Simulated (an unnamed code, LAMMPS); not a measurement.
## Glassy 96B2O3-4CaO (mol %) (117 atoms): cheaper and dearer calculations compared

Aim: see how far forces, energy, pressure and gap of glassy 96B2O3-4CaO (mol %) (117 atoms) move when the settings change, and what each change costs.

Calculated with the unnamed code; Kohn-Sham DFT, PBE, PAW (set soft_2), plane waves.

Report form: the programs' logs are mostly left out.

**1. Starting point**

The cell holds 117 atoms: 46 B, 1 Ca and 70 O. Cell: a = 11.201 Å, b = 11.201 Å, c = 11.201 Å, α = 90.0°, β = 90.0°, γ = 90.0°. 117 atoms (46 B, 1 Ca, 70 O) placed at random at 1.97 g/cm³, melted at 3000 K for 20 ps at fixed volume with the Buckingham and Coulomb pair potential of Guillot and Sator (Geochim. Cosmochim. Acta 71, 1249 (2007)) with the boron terms of Wang et al. (J. Non-Cryst. Solids 498, 294 (2018)). Quenched from 3000 K to 300 K at 300 K/ps and fixed volume, held 10 ps at zero pressure, then minimised at fixed cell.

Limits known from the start: The quench rate of 300 K/ps far exceeds what a furnace or splat quench reaches, so expect more defects and frozen-in strain than in a real sample. The network of bonds at the start is that of the classical potential that made the cell, and needn't be the one that DFT or experiment would give. Only the Γ point is sampled, in a cell whose shortest periodic width is 11 Å.

**2. The classical run that made the cell**

A classical potential supplies the starting structure, since it reaches far longer times than DFT.

This step: classical MD, Buckingham and Coulomb pair potential of Guillot and Sator (Geochim. Cosmochim. Acta 71, 1249 (2007)) with the boron terms of Wang et al. (J. Non-Cryst. Solids 498, 294 (2018)) (LAMMPS 22 Jul 2025 - Update 4).

Input file in.lmp:

```
# melt-quench of B46Ca1O70
units metal
atom_style charge
boundary p p p
region box block 0 11.1882 0 11.1882 0 11.1882
create_box 3 box
mass 1 10.8100   # B
mass 2 40.0780   # Ca
mass 3 15.9990   # O
create_atoms 1 random 46 714032 NULL overlap 1.5 maxtry 2000
create_atoms 2 random 1 714039 NULL overlap 1.5 maxtry 2000
create_atoms 3 random 70 714046 NULL overlap 1.5 maxtry 2000
pair_style buck/coul/long 9.0
pair_coeff * * 0.0 1.0 0.0
pair_coeff 1 3 206941.81 0.124 35.0018   # B-O
pair_coeff 2 3 155667.70 0.178 42.2597   # Ca-O
pair_coeff 3 3 9022.79 0.265 85.0921   # O-O
pair_coeff 1 1 484.40 0.35 0.0   # B-B
set type 1 charge 1.4175
set type 2 charge 0.945
set type 3 charge -0.945
kspace_style pppm 1.0e-4
neigh_modify delay 0 every 1 check yes
thermo_style custom step time temp pe press density
thermo_modify norm yes
timestep 0.001
thermo 100
min_style cg
minimize 1e-4 1e-4 200 2000
reset_timestep 0
velocity all create 3000 714033 mom yes dist gaussian
fix lim all nve/limit 0.05
fix lan all langevin 3000 3000 0.1 714034 zero yes
thermo 500
# [... 11 lines left out ...]
thermo 3333
fix md all npt temp 300 300 0.1 iso 0 0 1
run 10000 post no
unfix md
thermo 100
min_style cg
minimize 0 1e-3 2000 20000
write_dump all custom glass.dump id type xs ys zs modify sort id
```

Started as:

```console
$ lmp -in in.lmp -log none -nocite
```

**3. Plane-wave single point**

The first run fixes the reference, at a cutoff of 420 eV.

Input file input.yaml:

```yaml
crystal:
  lattice:
    - [11.20146, 0.0, 0.0]
    - [0.0, 11.20146, 0.0]
    - [0.0, 0.0, 11.20146]
  atoms:
    - { symbol: B, position: [0.37521, 0.92169, 0.10816] }
    - { symbol: B, position: [0.87232, 0.32673, 0.59797] }
    - { symbol: B, position: [0.37235, 0.55019, 0.32182] }
    - { symbol: B, position: [0.72941, 0.57768, 0.84882] }
    - { symbol: B, position: [0.59014, 0.18711, 0.49438] }
    - { symbol: B, position: [0.22199, 0.46109, 0.16835] }
    - { symbol: B, position: [0.04694, 0.58154, 0.89004] }
    - { symbol: B, position: [0.67522, 0.45127, 0.64353] }
    - { symbol: B, position: [0.94935, 0.39397, 0.80327] }
    - { symbol: B, position: [0.7397, 0.58021, 0.30577] }
    - { symbol: B, position: [0.52778, 0.77116, 0.99484] }
    - { symbol: B, position: [0.93032, 0.10838, 0.49549] }
    - { symbol: B, position: [0.54045, 0.84539, 0.61437] }
    - { symbol: B, position: [0.44672, 0.68745, 0.77785] }
    - { symbol: B, position: [0.79519, 0.87284, 0.24274] }
    - { symbol: B, position: [0.95196, 0.9539, 0.93426] }
    - { symbol: B, position: [0.25533, 0.09205, 0.97816] }
    - { symbol: B, position: [0.32888, 0.11795, 0.3396] }
    - { symbol: B, position: [0.92774, 0.83304, 0.58516] }
    - { symbol: B, position: [0.7499, 0.03715, 0.08168] }
    - { symbol: B, position: [0.89187, 0.3965, 0.34518] }
    - { symbol: B, position: [0.88123, 0.21734, 0.18431] }
    - { symbol: B, position: [0.94339, 0.74164, 0.35972] }
    - { symbol: B, position: [0.53881, 0.18972, 0.73556] }
    - { symbol: B, position: [0.40287, 0.78535, 0.29563] }
    - { symbol: B, position: [0.61473, 0.76199, 0.41731] }
    - { symbol: B, position: [0.36241, 0.98865, 0.54604] }
    - { symbol: B, position: [0.11869, 0.67138, 0.08751] }
    - { symbol: B, position: [0.09757, 0.05991, 0.31979] }
    - { symbol: B, position: [0.14274, 0.64862, 0.43024] }
    - { symbol: B, position: [0.27996, 0.29283, 0.57785] }
    - { symbol: B, position: [0.07949, 0.89872, 0.13945] }
    - { symbol: B, position: [0.50779, 0.26288, 0.2886] }
    - { symbol: B, position: [0.4106, 0.34551, 0.88001] }
    - { symbol: B, position: [0.11327, 0.24712, 0.10593] }
    - { symbol: B, position: [0.16456, 0.84729, 0.56698] }
    - { symbol: B, position: [0.73693, 0.99621, 0.44307] }
    - { symbol: B, position: [0.22022, 0.14359, 0.75368] }
    - { symbol: B, position: [0.99566, 0.1692, 0.83773] }
    - { symbol: B, position: [0.79466, 0.81895, 0.79718] }
    - { symbol: B, position: [0.65036, 0.59236, 0.07801] }
    - { symbol: B, position: [0.5061, 0.40643, 0.09733] }
    - { symbol: B, position: [0.65199, 0.0076, 0.85874] }
    - { symbol: B, position: [0.46144, 0.45311, 0.52697] }
    - { symbol: B, position: [0.11586, 0.412, 0.4527] }
    - { symbol: B, position: [0.27188, 0.52321, 0.80473] }
    - { symbol: Ca, position: [0.83788, 0.721, 0.04093] }
    - { symbol: O, position: [0.56052, 0.20533, 0.61373] }
    - { symbol: O, position: [0.17881, 0.56934, 0.124] }
    - { symbol: O, position: [0.82114, 0.49872, 0.35281] }
    - { symbol: O, position: [0.16558, 0.52739, 0.44807] }
    - { symbol: O, position: [0.6495, 0.08276, 0.46023] }
    - { symbol: O, position: [0.84854, 0.82836, 0.67979] }
    - { symbol: O, position: [0.58698, 0.0896, 0.7921] }
    - { symbol: O, position: [0.62254, 0.72057, 0.05734] }
    - { symbol: O, position: [0.62739, 0.81701, 0.52891] }
    - { symbol: O, position: [0.46631, 0.86849, 0.04158] }
    - { symbol: O, position: [0.02084, 0.09469, 0.41108] }
    - { symbol: O, position: [0.31144, 0.40897, 0.83668] }
    - { symbol: O, position: [0.84632, 0.01543, 0.50206] }
    - { symbol: O, position: [0.5404, 0.52615, 0.09805] }
    - { symbol: O, position: [0.04725, 0.86999, 0.60338] }
    - { symbol: O, position: [0.15716, 0.56198, 0.83468] }
    - { symbol: O, position: [0.25465, 0.93234, 0.57633] }
    - { symbol: O, position: [0.00018, 0.21226, 0.14534] }
    - { symbol: O, position: [0.37523, 0.37237, 0.56794] }
    - { symbol: O, position: [0.09606, 0.15463, 0.76473] }
    - { symbol: O, position: [0.35994, 0.87869, 0.22476] }
    - { symbol: O, position: [0.18454, 0.74041, 0.50407] }
    - { symbol: O, position: [0.27788, 0.19644, 0.65704] }
    - { symbol: O, position: [0.73862, 0.92328, 0.34128] }
    - { symbol: O, position: [0.51301, 0.79643, 0.35264] }
    - { symbol: O, position: [0.94265, 0.06803, 0.88586] }
    - { symbol: O, position: [0.35055, 0.67201, 0.30206] }
    - { symbol: O, position: [0.00332, 0.39544, 0.40171] }
    - { symbol: O, position: [0.1312, 0.7853, 0.1346] }
    - { symbol: O, position: [0.55848, 0.26668, 0.40285] }
    - { symbol: O, position: [0.20927, 0.11296, 0.30613] }
    [... 33 atom lines left out ...]
    - { symbol: O, position: [0.16215, 0.35544, 0.14314] }
    - { symbol: O, position: [0.54016, 0.33448, 0.19306] }
    - { symbol: O, position: [0.04978, 0.67762, 0.35088] }
    - { symbol: O, position: [0.95422, 0.50414, 0.86029] }
    - { symbol: O, position: [0.7974, 0.13772, 0.13807] }
    - { symbol: O, position: [0.48084, 0.27634, 0.80426] }
kpoints:
  mp_grid: { grid: [1, 1, 1] }
hamiltonian:
  xc: pbe
scf:
  occupations: { method: fixed }
output:
  forces: true
  stress: true
  populations: intrinsic
  dos:
    method: { smearing: { sigma: 0.1 } }
    de: 0.1
    projected: { site_lists: { B: [B], Ca: [Ca], O: [O] } }
  eigenvalues: true
  write_density: true
  write_potential: true
  volumetric_format: npy
```

Started as:

```console
$ dft run input.yaml --threads 4 --pin off --max-ram 8192MiB --backend cpu --events-out ev --progress --plain --runs-dir out
```

It took 18 s on 4 threads of AMD EPYC 9R14 (Zen 4), shared host; peak memory 1.9 GiB.

The program notes that the exchange-correlation potential is rough where the density is thin.

The run gave:

```yaml
free_energy: -48799.1594 eV
free_energy_per_atom: -417.0868 eV/atom
scf_cycles: 9
pressure: -8.873 GPa
r_m_s_force_component: 0.7392 eV/Å
longest_force: 3.649 eV/Å
fermi_energy: 1.682 eV
spacing_of_highest_filled_and_lowest_empty_level: 4.339 eV
```

The r.m.s. force component of 0.74 eV/Å and the pressure of -8.9 GPa set the scale for the differences below.

**4. Functional revPBE**

This functional strengthens the gradient correction of exchange, which tends to weaken binding against PBE.

This step: Kohn-Sham DFT, revPBE, PAW (set soft_2), plane waves (unnamed code).

input.yaml, the sections that differ from step 3:

```yaml
hamiltonian:
  xc: revpbe
output:
  forces: true
  stress: true
  populations: true
  dos:
    method: { smearing: { sigma: 0.1 } }
    de: 0.1
    projected: { site_lists: { B: [B], Ca: [Ca], O: [O] } }
  eigenvalues: true
# crystal, kpoints, scf: as in step 3
```

Wall time 15 s (4 threads); peak memory 1.9 GiB; 57 s of CPU time.

Forces differ from the reference by 42 meV/Å r.m.s., 5.6 % of their size; the pressure by +2.3 GPa and the gap by +0.076 eV.

**5. Functional HSE06**

HSE06 mixes in a quarter of exact exchange at short range, which counters self-interaction, at a higher cost.

This step: Kohn-Sham DFT, HSE06, PAW (set soft_2), plane waves (unnamed code).

input.yaml, as its differences from that of step 4:

```diff
@@ -10,3 +10,3 @@
 hamiltonian:
-  xc: revpbe
+  xc: hse06
 scf:
```

It took 3.3 min on 4 threads; peak memory 4.4 GiB; 13 min of CPU time.

The program notes that the exchange threshold is loose for the stress and the SCF threshold is loose for the stress.

Forces differ from the reference by 115 meV/Å r.m.s., 16 % of their size; the pressure by -4.5 GPa and the gap by +1.8 eV. It took 3.3 min and 16 cycles; the reference's time can't be set against it, since the two runs asked for unlike analyses.

Read from the output:

| Quantity | Value |
| --- | --- |
| free energy | -48793.2995 eV |
| free energy per atom | -417.0367 eV/atom |
| SCF cycles | 16 |
| pressure | -13.33 GPa |
| r.m.s. force component | 0.7863 eV/Å |
| longest force | 3.901 eV/Å |
| Fermi energy | 0.4066 eV |
| gap (highest filled to lowest empty level) | 6.186 eV |
| spilling of the projection | 0.009237 |

Length of the force by element and coordination:

```
element  coordination  atoms  mean length of the force (eV/Å)  spread  least   most
      B           all     46                             1.70   0.815  0.243   3.90
      B             3     44                             1.68   0.820  0.243   3.90
      B             4      2                             2.05   0.621   1.43   2.67
     Ca           all      1                            0.873       0  0.873  0.873
      O           all     70                            0.724   0.487  0.177   2.36
      O             2     62                            0.636   0.419  0.177   2.08
      O             3      8                             1.40   0.438  0.826   2.36
```

Löwdin charges by element and coordination (they lack the spilled electrons, 0.045 e an atom on average):

| element | coordination | atoms | mean charge (e) | spread | least | most |
| --- | --- | --- | --- | --- | --- | --- |
| B | all | 46 | 0.735 | 0.0292 | 0.612 | 0.775 |
| B | 3 | 44 | 0.740 | 0.0192 | 0.670 | 0.775 |
| B | 4 | 2 | 0.632 | 0.0199 | 0.612 | 0.652 |
| Ca | all | 1 | 1.83 | 0 | 1.83 | 1.83 |
| O | all | 70 | -0.434 | 0.0315 | -0.550 | -0.400 |
| O | 2 | 62 | -0.425 | 0.0148 | -0.487 | -0.400 |
| O | 3 | 8 | -0.508 | 0.0302 | -0.550 | -0.456 |

Density of states as counts of states in windows of 1 eV (from the Fermi level), total and the larger projections:

```
from (eV)  to (eV)  total   O p   B p
      -18      -12    0.0   0.0   0.0
      -12      -11    2.5   1.8   0.1
      -11      -10   20.7  14.9   1.1
      -10       -9   25.9  18.3   2.9
       -9       -8   31.9  22.0   6.7
       -8       -7   46.1  31.4  13.2
       -7       -6   13.9   9.5   3.9
       -6       -5   17.3  12.2   4.5
       -5       -4   35.5  26.7   7.4
       -4       -3   52.4  43.7   6.6
       -3       -2   67.1  61.8   3.3
       -2       -1   74.1  71.3   1.4
       -1        0   29.4  28.5   0.4
        0        1    3.2   3.1   0.1
        1        5    0.0   0.0   0.0
```

With fixed occupations the program's Fermi level is the highest filled level; weight inside the gap is the broadening of levels at its edges.

Between -26 and -18 eV lie 146 more states.

The levels nearest the highest filled one (over half full), pooled over k-points and spins:

```csv
level less the highest filled one (eV),occupation
-0.560,2
-0.480,2
-0.403,2
-0.119,2
-0.0148,2
0,2
6.19,0
6.29,0
6.35,0
6.45,0
6.75,0
6.81,0
```

**6. Own harder PAW set (930 eV)**

The potentials are swapped, which tests an error that a higher cutoff doesn't remove. Both sets freeze the same number of core electrons. Besides, the cutoff goes from 420 to 930 eV.

This step: Kohn-Sham DFT, PBE, PAW (dft set), plane waves (unnamed code).

input.yaml, as its differences from that of step 5:

```diff
@@ -10,3 +10,4 @@
 hamiltonian:
-  xc: hse06
+  xc: pbe
+  pseudopotentials: { kind: paw, source: dft }
 scf:
@@ -18,3 +19,3 @@
   dos:
-    method: { smearing: { sigma: 0.1 } }
+    method: { smearing: { sigma: 0.08 } }
     de: 0.1
```

Run time: 50 s. Hardware: 4 threads; peak memory 5.7 GiB.

Keys that differ from the reference: hamiltonian.pseudopotentials.kind = "paw" and hamiltonian.pseudopotentials.source = "dft".

Forces differ from the reference by 2.3 meV/Å r.m.s., 0.31 % of their size. It took 50 s and 12 cycles; the reference's time can't be set against it, since the two runs asked for unlike analyses.

**7. Functional RPBE**

This step: Kohn-Sham DFT, RPBE, PAW (set soft_2), plane waves (unnamed code).

input.yaml, the sections that differ from step 6:

```yaml
hamiltonian:
  xc: rpbe
output:
  forces: true
  stress: true
  populations: true
  dos:
    method: { smearing: { sigma: 0.1 } }
    de: 0.1
    projected: { site_lists: { B: [B], Ca: [Ca], O: [O] } }
  eigenvalues: true
# crystal, kpoints, scf: as in step 6
```

It took 16 s on 4 threads; peak memory 1.9 GiB.

Forces differ from the reference by 56 meV/Å r.m.s., 7.5 % of their size; the pressure by +2.9 GPa and the gap by +0.084 eV.

**8. R2SCAN+rVV10 (500 eV)**

The model changes to r2SCAN+rVV10: the semilocal functional is swapped along with the treatment of dispersion, so the differences belong to both. Besides, the cutoff goes from 420 to 500 eV.

This step: Kohn-Sham DFT, r2SCAN+rVV10, PAW (set soft_2), plane waves (unnamed code).

input.yaml, as its differences from that of step 7:

```diff
@@ -10,3 +10,4 @@
 hamiltonian:
-  xc: rpbe
+  xc: r2scan
+  dispersion: rvv10
 scf:
```

It took 1.9 min on 4 threads; peak memory 5.1 GiB.

Keys that differ from the reference: hamiltonian.dispersion = "rvv10" and hamiltonian.xc = "r2scan".

Forces differ from the reference by 62 meV/Å r.m.s., 8.4 % of their size; the pressure by -4.4 GPa and the gap by +0.63 eV. It took 1.9 min and 9 cycles; the reference's time can't be set against it, since the two runs asked for unlike analyses.

**9. Spin polarised**

Spin is switched on, but no starting moments are typed.

This step: Kohn-Sham DFT, PBE, PAW (set soft_2), plane waves (unnamed code).

input.yaml, the sections that differ from step 8:

```yaml
hamiltonian:
  xc: pbe
scf:
  occupations: { method: fixed }
  lower_state_search: "off"
output:
  forces: true
  stress: true
  populations: true
  dos:
    method: { smearing: { sigma: 0.15 } }
    de: 0.1
    projected: { site_lists: { B: [B], Ca: [Ca], O: [O] } }
  eigenvalues: true
magnetization:
  spin_polarized: true
# crystal, kpoints: as in step 8
```

Run time: 21 s. Hardware: 4 threads; peak memory 2.1 GiB; 77 s of CPU time.

The program notes that spin was on with no starting moments.

Keys that differ from the reference: magnetization.spin_polarized = true and scf.lower_state_search = "off".

Forces differ from the reference by 0.009 meV/Å r.m.s., 0.0012 % of their size. The run ended on the unpolarised solution; from a start without moments that doesn't show that none is preferred.

The run gave:

| Quantity | Value |
| --- | --- |
| free energy | -48799.1594 eV |
| free energy per atom | -417.0868 eV/atom |
| SCF cycles | 12 |
| pressure | -8.873 GPa |
| r.m.s. force component | 0.7392 eV/Å |
| longest force | 3.649 eV/Å |
| Fermi energy | 1.682 eV |
| gap (highest filled to lowest empty level) | 4.339 eV |
| spilling of the projection | 0.009087 |

Length of the force by element and coordination:

| element | coordination | atoms | mean length of the force (eV/Å) | spread | least | most |
| --- | --- | --- | --- | --- | --- | --- |
| B | all | 46 | 1.56 | 0.746 | 0.207 | 3.65 |
| B | 3 | 44 | 1.54 | 0.749 | 0.207 | 3.65 |
| B | 4 | 2 | 1.92 | 0.569 | 1.35 | 2.49 |
| Ca | all | 1 | 0.786 | 0 | 0.786 | 0.786 |
| O | all | 70 | 0.748 | 0.460 | 0.189 | 2.21 |
| O | 2 | 62 | 0.661 | 0.393 | 0.189 | 1.89 |
| O | 3 | 8 | 1.42 | 0.378 | 0.938 | 2.21 |

Löwdin charges by element and coordination (they lack the spilled electrons, 0.044 e an atom on average):

```csv
element,coordination,atoms,mean charge (e),spread,least,most
B,all,46,0.673,0.0273,0.563,0.711
B,3,44,0.677,0.0192,0.607,0.711
B,4,2,0.582,0.0184,0.563,0.600
Ca,all,1,1.83,0,1.83,1.83
O,all,70,-0.395,0.0324,-0.514,-0.358
O,2,62,-0.385,0.0152,-0.449,-0.358
O,3,8,-0.470,0.0303,-0.514,-0.418
```

Density of states as counts of states in windows of 1 eV (from the Fermi level), total and the larger projections:

```csv
from (eV),to (eV),total up,total down,O p,B p
-18,-17,6.1,6.1,0.1,3.0
-17,-11,0.0,0.0,0.0,0.0
-11,-10,5.1,5.1,7.4,0.4
-10,-9,14.3,14.3,20.2,2.3
-9,-8,14.8,14.8,20.4,5.1
-8,-7,25.4,25.4,34.5,14.0
-7,-6,10.1,10.1,13.7,5.9
-6,-5,7.9,7.9,10.7,4.5
-5,-4,16.4,16.4,23.9,7.7
-4,-3,25.3,25.3,40.9,7.7
-3,-2,34.8,34.8,63.2,4.0
-2,-1,38.4,38.4,73.6,1.7
-1,0,16.0,16.0,31.0,0.6
0,1,1.5,1.5,2.9,0.1
1,4,0.0,0.0,0.0,0.0
4,5,5.7,5.7,1.5,7.6
```

With fixed occupations the program's Fermi level is the highest filled level; weight inside the gap is the broadening of levels at its edges.

Between -26 and -18 eV lie 134 more states.

The levels nearest the highest filled one (over half full), pooled over k-points and spins:

```csv
level less the highest filled one (eV),occupation
-0.108,1
-0.108,1
-0.0283,1
-0.0283,1
0,1
0,1
4.34,0
4.34,0
4.42,0
4.42,0
4.49,0
4.49,0
```

(Continued in part 2 of 2.)

[Logs are printed without paths, hosts, clocks, repeated set-up lines and the standing remarks that a program may print on its own settings, such as how far it seeks lower states.]

[Hosts, paths, dates, database ids (printed as entryN), source tags and the programs' standing remarks are cut or masked in the printed files.]
